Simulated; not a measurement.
# Ac (Fm-3m) as a conductor: channels at the Fermi level

Is Ac (Fm-3m) a good ballistic conductor?

Main program and level: unnamed code; plane-wave DFT, LDA, PAW files; ballistic transport by layer matching (Landauer), zero bias.

### 1. Set-up

It takes space group Fm-3m (No. 225, cubic). The conventional cell has a = 5.696 Å, b = 5.696 Å, c = 5.696 Å, α = 90.00°, β = 90.00°, γ = 90.00°. Ac has 12 Ac at 4.03 Å nearest.

### 2. Ground state

A single point of the primitive cell comes first: the pressure and the density of states show where the cell and the Fermi level stand, and the states by energy give velocity sums over the whole Fermi surface.

Input file input.yaml:

```yaml
crystal:
  lattice:
    - [0.0, 2.8481055921, 2.8481055921]
    - [2.8481055921, 0.0, 2.8481055921]
    - [2.8481055921, 2.8481055921, 0.0]
  atoms:
    - { symbol: Ac, position: [0.0, 0.0, 0.0] }
hamiltonian:
  xc: lda
scf:
  occupations: { method: fermi_dirac, width: 0.1 }
kpoints:
  mp_grid: { grid: [12, 12, 12] }
output:
  states_by_energy: { minimum_broadening: 0.025 }
  dos: { projected: false, e_range: [-8, 6], de: 0.05 }
  forces: true
  stress: true
```

Run with:

```console
> dft run input.yaml --threads 8 --pin off --max-ram 15360MiB --backend cpu --events-out ev --progress --plain --runs-dir out
```

Numbers of over 12 decimals in the logs are rounded to 6 here.

Log:

```text
Engine: dft, x86_64-unknown-linux-gnu
Pseudopotentials: kind: paw
Pseudopotential: Ac, paw, valence charge 21, recommended cutoff 590 eV (normal), Ac.paw
Functional definition: SPW92
  exchange = slater_x
  correlation = pw_c
Crystal: 1 atoms, lattice volume = 46.206 Å³
Basis set: ecut = 590 eV, 1459 PW (Γ)
Bands: 15, of which v1, the nominal top of the filled ones, is band 11 counted from 1 (10 counted from 0)
Symmetry: 48 space group operations
Space group: Fm-3m (ITA 225), of the structure as read, at distance tolerance 3.6e-5 Å
k-points: 72 of 1728
Non-local potential: Ac, projectors of the file, l = 0: 3, l = 1: 3, l = 2: 3, l = 3: 3
PAW form: soft (Blöchl's): semilocal exchange-correlation on the pseudo side does not see the compensation charge
PAW frozen core: Ac, regenerated for the run's functional, and the local potential with it (the file was generated under x = pbe(κ = 0.804, μ = 0.219515), c = pbe(β = 0.066725))
PAW one-centre angular grid: Ac, 590 points (default); XC on 64 Gauss nodes
Initial density: superposition of atomic densities (chi_scale 0.1, normalization cell)
Initial wavefunctions: pseudopotential atomic-orbital guess
Functional: x = slater, c = lda
SCF iter   1: F=—  HF=-15676.206213 eV  |F-HF|=—  |Δ(HF+E_count)|=         —  Δρ=7.12e-3  dr2=3.93e-2  ethr=3.10e-3  ⟨swp⟩=8.1  Hψ=7287  notcnv=0
preconditioner: auto → Kerker (q_TF=auto, 2.392 Å⁻¹)  [metal: Δε(μ)=0.031 eV  Ē_g=12.887 eV  σ=0.100 eV  W_gap=0.08  n_scr=14 (ndim 8)  ℏωp=16.4 eV  f_vac=0.000  D(μ)=1.82/eV (n_scr^D=14)]
SCF iter   2: F=—  HF=-15676.196875 eV  |F-HF|=—  |Δ(HF+E_count)|=   9.34e-3  Δρ=4.37e-3  dr2=1.69e-2  ethr=1.87e-4  ⟨swp⟩=2.1  Hψ=1906  notcnv=0
SCF iter   3: F=—  HF=-15676.190728 eV  |F-HF|=—  |Δ(HF+E_count)|=   6.15e-3  Δρ=9.61e-4  dr2=4.10e-4  ethr=8.04e-5  ⟨swp⟩=2.3  Hψ=1789  notcnv=0
SCF iter   4: F=—  HF=-15676.190644 eV  |F-HF|=—  |Δ(HF+E_count)|=   8.39e-5  Δρ=1.97e-4  dr2=1.18e-5  ethr=1.95e-6  ⟨swp⟩=2.3  Hψ=1812  notcnv=0
SCF iter   5: F=—  HF=-15676.190647 eV  |F-HF|=—  |Δ(HF+E_count)|=   2.29e-6  Δρ=3.25e-5  dr2=4.03e-7  ethr=5.63e-8  ⟨swp⟩=2.7  Hψ=1793  notcnv=0
SCF iter   6: F=-15676.190646 eV  HF=-15676.190646 eV  |F-HF|=5.02e-9  |Δ(HF+E_count)|=   1.40e-7  Δρ=5.53e-6  dr2=2.40e-8  ethr=4.76e-10  ⟨swp⟩=8.9  Hψ=6634  notcnv=0
SCF 1 converged in 6 iterations: F = -15676.190646 eV  dr2 = 2.40e-8
  greatest PAW one-centre occupation: 0.994 electrons in one spin orbital (limit 2), on the Ac atom at site 0 (counted from 0), in its partial waves of l = 2
NSCF: frozen V_eff on 8 k-points
SCF converged after 6 iterations
Free energy (F): -15676.190646 eV
Harris-Foulkes:  -15676.190646 eV  (|F-HF|=5.02e-9)
Internal energy: -15676.132034 eV  (E = F + TS)
E sigma→0 (E₀):  -15676.161340 eV
Entropy (-TS):   -0.058612 eV (-58.612 meV/atom)
Fermi energy:    12.038878 eV
--- Per-component energies (eV) ---
  E_band       = -661.351372
  E_kinetic    = 395.265792
  E_local      = -3458.069306  (includes V_loc(G=0)·N_el)
  E_nonlocal   = 637.993102
  E_hartree    = 1213.303883
  E_xc         = -612.121653
  E_vxc        = -223.702943  (∫ρ·V_xc dr)
  E_paw        = -11297.218895  (= ΣΔE_a)
  E_vpaw       = -439.446952  (= ΣTr[D̂ρ^β])
  E_aug_tail   = 0.000800  (compensation charges beyond the density's cutoff)
  E_ewald      = -2555.645354
  E_core_change = 0.359597  (= ΣΔE_core)
  E_smearing   = -0.058612  (= −TS)
  E_closure    = -0.000000  (closes the sum)
  Σ components = -15676.190646   (vs F -15676.190646, Δ=0.00e0)
--- Forces (eV/Å), atoms counted from 1 ---
  atom   1  Ac     0.00000000    -0.00000000     0.00000000
  max |Σ_I F_I| component: 8.94e-30 eV/Å
--- Stress (GPa, compression-positive) ---
       -2.897222      -0.000000      -0.000000
       -0.000000      -2.897222      -0.000000
       -0.000000      -0.000000      -2.897222
  P = ⅓ Tr σ = -2.8972 GPa (-28.972 kbar)
--- Band table (eV; the first three rows and the last of 72) ---
  k-point 0: bands = [... 7 lower, -2.7366, -2.7366, 7.8545, 13.5306, 13.5306, 13.5306, 14.7101, 15.9772]
  k-point 1: bands = [... 7 lower, -2.7474, -2.7474, 8.0606, 13.1869, 13.5976, 13.5976, 15.1132, 15.4938]
  k-point 2: bands = [... 7 lower, -2.7770, -2.7770, 8.6055, 12.7341, 13.7265, 13.7265, 15.1495, 15.1495]
  k-point 71: bands = [... 7 lower, -3.5331, -3.1969, 11.3218, 12.5037, 12.5037, 13.5207, 16.2497, 16.2497]
```

Wall time 9.1 s (8 threads of AMD EPYC 9R45, shared host); peak memory 1 GiB.

This step gave:

- free energy: -15676.1906 eV
- energy at zero smearing: -15676.1613 eV
- Fermi energy: 12.04 eV
- pressure: -2.897 GPa

The density of states has structure finer than the step of the table below, so its rows give means over 0.5 eV, whole bins alone (the curve runs from -8 to 2 eV). Peaks (eV: height): -1.10: 1.46, -0.05: 2.70, 0.80: 2.24, 1.75: 2.56.

Cut short of the highest computed levels, where the bands run out. The density of states by energy, zero at the Fermi level; means over each step:

```tsv
energy (eV)	density of states (states/eV a cell)
-4.5	0
-4.0	0.0315
-3.5	0.0969
-3.0	0.162
-2.5	0.275
-2.0	0.739
-1.5	1.33
-1.0	1.40
-0.5	0.951
0.0	1.85
0.5	1.80
1.0	1.99
1.5	1.61
```

The pressure of -2.9 GPa shows that this functional would shrink the cell, by an amount that the stiffness sets; the lattice is kept as given.

### 3. Current along the normal of (100)

The cell is set up so that its first two vectors span the (100) plane. A perfect crystal passes every channel, so the count of right-moving states at the Fermi level is the result. The mesh across the current, 18×18, is finer than the density's, because channels open and close sharply across the zone. Energies from -0.27 to 0.27 eV in steps of 0.036 eV cover the slope of the Fermi function at 300 K, so the program can form a conductance.

System of this step: Ac. The structure is cubic, space group Fm-3m (No. 225). Conventional cell: a = 5.696 Å, b = 5.696 Å, c = 5.696 Å, α = 90.00°, β = 90.00°, γ = 90.00°. Nearest to Ac lie 12 Ac at 4.03 Å. built on the (1 0 0) plane.

Input file input.yaml:

```yaml
crystal:
  lattice:
    - [4.0278295554, 0.0, 0.0]
    - [0.0, 4.0278295554, 0.0]
    - [0.0, 0.0, 5.6962111842]
  atoms:
    - { symbol: Ac, position: [0.0, 0.0, 0.0] }
    - { symbol: Ac, position: [0.5, 0.5, 0.5] }
hamiltonian:
  xc: lda
scf:
  occupations: { method: fermi_dirac, width: 0.1 }
kpoints:
  mp_grid: { grid: [10, 10, 7] }
output:
  transmission:
    leads: [[0, 0]]
    kmesh: [18, 18]
    e_range: [-0.27, 0.27]
    de: 0.036
```

Log:

```text
[...]
Crystal: 2 atoms, lattice volume = 92.412 Å³
Basis set: ecut = 590 eV, 2983 PW (Γ)
Bands: 26, of which v1, the nominal top of the filled ones, is band 21 counted from 1 (20 counted from 0)
Symmetry: 32 space group operations
[...]
k-points: 84 of 700
[...]
SCF iter   1: F=—  HF=-31352.409374 eV  |F-HF|=—  |Δ(HF+E_count)|=         —  Δρ=7.12e-3  dr2=7.85e-2  ethr=3.10e-3  ⟨swp⟩=8.4  Hψ=11012  notcnv=0
[...]
SCF iter   6: F=-31352.378867 eV  HF=-31352.378867 eV  |F-HF|=8.61e-9  |Δ(HF+E_count)|=   2.94e-7  Δρ=5.31e-6  dr2=4.38e-8  ethr=2.38e-10  ⟨swp⟩=7.3  Hψ=10245  notcnv=0
SCF 1 converged in 6 iterations: F = -31352.378867 eV  dr2 = 4.38e-8
[...]
transmission: 78 of 715 steps passed
transmission: 143 of 715 steps passed
[...]
transmission: 715 of 715 steps passed
SCF converged after 6 iterations
Free energy (F): -31352.378867 eV
[...]
Internal energy: -31352.257689 eV  (E = F + TS)
E sigma→0 (E₀):  -31352.318278 eV
Entropy (-TS):   -0.121178 eV (-60.589 meV/atom)
Fermi energy:    12.042123 eV
[...]
--- Band table (eV; the first three rows and the last of 84) ---
  k-point 0: bands = [... 17 lower, -2.7361, 7.8545, 10.0712, 10.8016, 13.5306, 13.5306, 13.5310, 14.7104, ... 1 higher]
  k-point 1: bands = [... 17 lower, -2.7588, 8.0587, 10.1432, 10.8743, 13.1429, 13.6257, 13.6257, 14.5211, ... 1 higher]
  k-point 2: bands = [... 17 lower, -2.8218, 8.6262, 10.2651, 11.0907, 12.5127, 13.6282, 13.9020, 13.9020, ... 1 higher]
  k-point 83: bands = [... 17 lower, -3.1954, 11.2132, 11.2132, 12.0876, 12.0876, 12.9523, 12.9523, 13.6791, ... 1 higher]
--- Transmission ---
  basis      : 193 plane waves across, 13 finite elements along
  points     : 55, standing for a mesh of 18 x 18
  filling    : by the input's occupations and mesh, since the crystals that have channels conduct as metals do. If one of these is a semiconductor, that mesh has misplaced its level
  energies   : 16 from -0.270000 to 0.270000 eV about the Fermi level, 0.036000 eV apart; the leads are filled to 0.000000 eV, and channels, transmission and decay are at 0.018000 eV
  crystal 0  : Ac2, at the sites [0, 0], period 5.6962 Å: whole cells are its period
    offset         : up to 0.0000 Å between an atom of the period and one for which it stands
    filled         : 7.1 meV over the level at which it is neutral
    channels       : 1.490741e0 a spin
    conductance    : 7.2171e14 S/m² at 300 K; may be off by some 0.0 % by where its bands' edges are placed, 9.2 % from the k-mesh, 0.8 % from the distance to neutral
    slowest decay  : 0.0237 /Å at (0.4444, 0.3889)
```

It took 73 s on 8 threads; peak memory 1.2 GiB.

Numbers from this step:

```yaml
free_energy: -31352.3789 eV
energy_at_zero_smearing: -31352.3183 eV
cell_area: 16.22 Å²
ballistic_conductance_of_the_lead: 7.22e14 S/m²
estimated_errors_of_the_lead_s_conductance: 0, 9.2, 0.8 % (band edges, k-mesh, distance from neutral)
lead_conductance_per_cell: 1.511 G₀
```

Per spin. Open channels, zone mean, lead against energy, zero at the Fermi level:

```tsv
energy (eV)	open channels, zone mean, lead
-0.270	1.15
-0.234	1.32
-0.198	1.42
-0.162	1.48
-0.126	1.65
-0.090	1.64
-0.054	1.59
-0.018	1.52
0.018	1.49
0.054	1.44
0.090	1.29
0.126	1.28
0.162	1.33
0.198	1.45
0.234	1.54
0.270	1.55
```

Open channels over k1 and k2. At -0.0180 eV from the Fermi level (the log's summary may quote the solved energy on the other side of it).

Ten even steps from '_' (0.00) to '@' (4.00):
```
++++++____++++++______++++++____++++
__++@@++++++++++++__++++++++++++@@++
____++@@++####++++++++++####++@@++__
____++++::####::::::::::####::++++__
++++++######::::::::::::::######++++
++++++####::::::::::::::::::####++++
__++++++::::::::::::::::::::::++++++
____++++::::::::::::::::::::::++++__
______++::::::::::::::::::::::++____
____++++::::::::::::::::::::::++++__
__++++++::::::::::::::::::::::++++++
++++++####::::::::::::::::::####++++
++++++######::::::::::::::######++++
____++++::####::::::::::####::++++__
____++@@++####++++++++++####++@@++__
__++@@++++++++++++__++++++++++++@@++
++++++____++++++______++++++____++++
++++______++++__________++++______++
```
Columns: k1 (b1) from -0.5 to 0.444; rows upwards: k2 (b2) from -0.5 to 0.444.

K parallel (0, 0); listed up to 1.5 Å⁻¹. Table of Im kz of the slowest decaying states by energy, zero at the Fermi level:

```tsv
energy (eV)	decay 1 (Å⁻¹)	decay 2 (Å⁻¹)	decay 3 (Å⁻¹)
-0.270	0.217	0.634	0.994
-0.234	0.216	0.628	0.991
-0.198	0.215	0.622	0.987
-0.162	0.214	0.616	0.983
-0.126	0.212	0.610	0.980
-0.090	0.211	0.604	0.976
-0.054	0.209	0.598	0.972
-0.018	0.207	0.592	0.969
0.018	0.205	0.585	0.965
0.054	0.203	0.579	0.961
0.090	0.201	0.572	0.958
0.126	0.199	0.566	0.954
0.162	0.196	0.559	0.950
0.198	0.193	0.552	0.946
0.234	0.191	0.545	0.943
0.270	0.188	0.538	0.939
```

The program's largest error estimate for it is 9.2 %, from the k-mesh.

By hand: G/A = G0 N/A = 7.748×10⁻⁵ S × 1.511 / 16.22×10⁻²⁰ m² = 0.722×10¹⁵ S/m², with N the thermal mean of the channels per spin.

### 4. Current along the normal of (110)

The cell is set up so that its first two vectors span the (110) plane. A perfect crystal passes every channel, so the count of right-moving states at the Fermi level is the result.

This run holds the same structure in another cell (b 4.028 → 5.696 Å, c 5.696 → 4.028 Å).

Input file input.yaml:

```yaml
crystal:
  lattice:
    - [4.0278295554, 0.0, 0.0]
    - [0.0, 5.6962111842, 0.0]
    - [0.0, 0.0, 4.0278295554]
  atoms:
    - { symbol: Ac, position: [0.0, 0.0, 0.0] }
    - { symbol: Ac, position: [0.5, 0.5, 0.5] }
hamiltonian:
  xc: lda
scf:
  occupations: { method: fermi_dirac, width: 0.1 }
kpoints:
  mp_grid: { grid: [10, 7, 10] }
output:
  transmission:
    leads: [[0, 0]]
    kmesh: [18, 14]
    e_range: [-0.27, 0.27]
    de: 0.036
```

Log:

```text
[...]
Crystal: 2 atoms, lattice volume = 92.412 Å³
Basis set: ecut = 590 eV, 2983 PW (Γ)
Bands: 26, of which v1, the nominal top of the filled ones, is band 21 counted from 1 (20 counted from 0)
Symmetry: 32 space group operations
[...]
k-points: 84 of 700
[...]
SCF iter   1: F=—  HF=-31352.409393 eV  |F-HF|=—  |Δ(HF+E_count)|=         —  Δρ=7.12e-3  dr2=7.85e-2  ethr=3.10e-3  ⟨swp⟩=8.5  Hψ=11034  notcnv=0
[...]
SCF iter   6: F=-31352.378867 eV  HF=-31352.378867 eV  |F-HF|=8.62e-9  |Δ(HF+E_count)|=   3.11e-7  Δρ=5.30e-6  dr2=4.36e-8  ethr=2.38e-10  ⟨swp⟩=7.3  Hψ=10252  notcnv=0
SCF 1 converged in 6 iterations: F = -31352.378867 eV  dr2 = 4.36e-8
[...]
transmission: 80 of 800 steps passed
transmission: 160 of 800 steps passed
[...]
transmission: 800 of 800 steps passed
SCF converged after 6 iterations
Free energy (F): -31352.378867 eV
[...]
Internal energy: -31352.257689 eV  (E = F + TS)
E sigma→0 (E₀):  -31352.318278 eV
Entropy (-TS):   -0.121178 eV (-60.589 meV/atom)
Fermi energy:    12.042123 eV
[...]
--- Band table (eV; the first three rows and the last of 84) ---
  k-point 0: bands = [... 17 lower, -2.7361, 7.8545, 10.0712, 10.8016, 13.5306, 13.5306, 13.5310, 14.7104, ... 1 higher]
  k-point 1: bands = [... 17 lower, -2.7410, 8.0532, 10.2195, 10.9587, 13.1858, 13.5875, 13.6152, 14.6816, ... 1 higher]
  k-point 2: bands = [... 17 lower, -2.7568, 8.5955, 10.5491, 11.4486, 12.6901, 13.7186, 13.7559, 14.0338, ... 1 higher]
  k-point 83: bands = [... 17 lower, -3.1954, 11.2132, 11.2132, 12.0876, 12.0876, 12.9523, 12.9523, 13.6791, ... 1 higher]
--- Transmission ---
  basis      : 277 plane waves across, 10 finite elements along
  points     : 80, standing for a mesh of 18 x 14
[...]
crystal 0  : Ac2, at the sites [0, 0], period 4.0278 Å: whole cells are its period
[...]
filled         : 7.5 meV over the level at which it is neutral
    channels       : 2.115079e0 a spin
[...]
slowest decay  : 0.0736 /Å at (0.2222, 0.5000)
```

It took 4.1 min on 8 threads; peak memory 1.8 GiB.

This step gave:

```
cell area                                  : 22.94 Å²
ballistic conductance of the lead          : 7.20e14 S/m²
estimated errors of the lead's conductance : 0, 7.3, 0.9 % (band edges, k-mesh, distance from neutral)
lead conductance per cell                  : 2.132 G₀
```

Per spin. Table of open channels, zone mean, lead by energy, zero at the Fermi level:

```tsv
energy (eV)	open channels, zone mean, lead
-0.270	1.53
-0.234	1.77
-0.198	2.07
-0.162	2.24
-0.126	2.27
-0.090	2.15
-0.054	2.18
-0.018	2.24
0.018	2.12
0.054	1.91
0.090	1.76
0.126	1.77
0.162	1.93
0.198	2.00
0.234	2.21
0.270	2.26
```

Open channels over k1 and k2. At -0.0180 eV from the Fermi level (the log's summary may quote the solved energy on the other side of it).

Values, 14 rows by 16 columns, each cell a mean:
```
4.00 4.44 4.67 2.00 0.89 0.67 1.78 2.00 2.00 2.00 1.67 0.56 1.11 2.00 5.11 4.22
2.00 2.00 2.67 4.00 3.44 3.00 1.44 1.00 1.00 1.00 1.67 3.00 3.56 4.00 2.44 2.00
2.00 2.00 2.67 4.00 2.33 1.00 1.00 1.00 1.00 1.00 1.00 1.00 2.67 4.00 2.44 2.00
2.00 2.00 2.00 2.44 3.00 1.67 1.00 1.00 1.00 1.00 1.00 1.89 3.00 2.33 2.00 2.00
2.00 2.00 1.67 1.89 3.00 3.00 1.44 1.00 1.00 1.00 1.67 3.00 3.00 1.67 1.78 2.00
2.00 2.00 2.67 3.56 3.00 3.00 1.44 2.78 1.22 2.56 1.67 3.00 3.00 3.67 2.44 2.00
2.22 4.00 3.33 2.44 3.00 4.33 5.00 1.44 1.00 1.89 5.00 4.11 3.00 2.33 3.56 4.00
2.00 2.00 2.67 3.56 3.00 3.00 1.44 2.78 1.22 2.56 1.67 3.00 3.00 3.67 2.44 2.00
2.00 2.00 1.67 1.89 3.00 3.00 1.44 1.00 1.00 1.00 1.67 3.00 3.00 1.67 1.78 2.00
2.00 2.00 2.00 2.44 3.00 1.67 1.00 1.00 1.00 1.00 1.00 1.89 3.00 2.33 2.00 2.00
2.00 2.00 2.67 4.00 2.33 1.00 1.00 1.00 1.00 1.00 1.00 1.00 2.67 4.00 2.44 2.00
2.00 2.00 2.67 4.00 3.44 3.00 1.44 1.00 1.00 1.00 1.67 3.00 3.56 4.00 2.44 2.00
4.00 4.44 4.67 2.00 0.89 0.67 1.78 2.00 2.00 2.00 1.67 0.56 1.11 2.00 5.11 4.22
4.00 3.56 2.00 2.00 0.89 1.33 2.00 2.00 2.00 2.00 2.00 1.11 1.11 2.00 2.00 3.78
```
Columns: k1 (b1) from -0.5 to 0.444; rows upwards: k2 (b2) from -0.5 to 0.429.

K parallel (0, 0); listed up to 1.5 Å⁻¹. The Im kz of the slowest decaying states by energy, zero at the Fermi level:

```tsv
energy (eV)	decay 1 (Å⁻¹)	decay 2 (Å⁻¹)	decay 3 (Å⁻¹)	decay 4 (Å⁻¹)
-0.270	0.110	0.300	0.562	0.651
-0.234	0.109	0.288	0.557	0.646
-0.198	0.107	0.277	0.551	0.642
-0.162	0.104	0.264	0.546	0.637
-0.126	0.0995	0.251	0.540	0.633
-0.090	0.0943	0.238	0.534	0.628
-0.054	0.0875	0.223	0.528	0.624
-0.018	0.0783	0.207	0.523	0.619
0.018	0.0654	0.190	0.517	0.614
0.054	0.0435	0.171	0.511	0.609
0.090	0.150	0.505	0.605	0.747
0.126	0.0516	0.125	0.499	0.600
0.162	0.0736	0.0925	0.493	0.595
0.198	0.0397	0.0883	0.487	0.590
0.234	0.0998	0.480	0.585	0.709
0.270	0.109	0.474	0.580	0.699
```

The ballistic conductance of the lead is 7.2e14 S/m², 0.25 % under the 7.2e14 S/m² of the last finished run, within the error estimates, leads' steps apart, of 9.2 and 7.3 %.

(Continued in part 2 of 2.)

[Logs are printed without paths, hosts, clocks, repeated set-up lines and the standing remarks that a program may print on its own settings, such as how far it seeks lower states.]

[Hosts, paths, dates, database ids (printed as entryN), source tags and the programs' standing remarks are cut or masked in the printed files.]
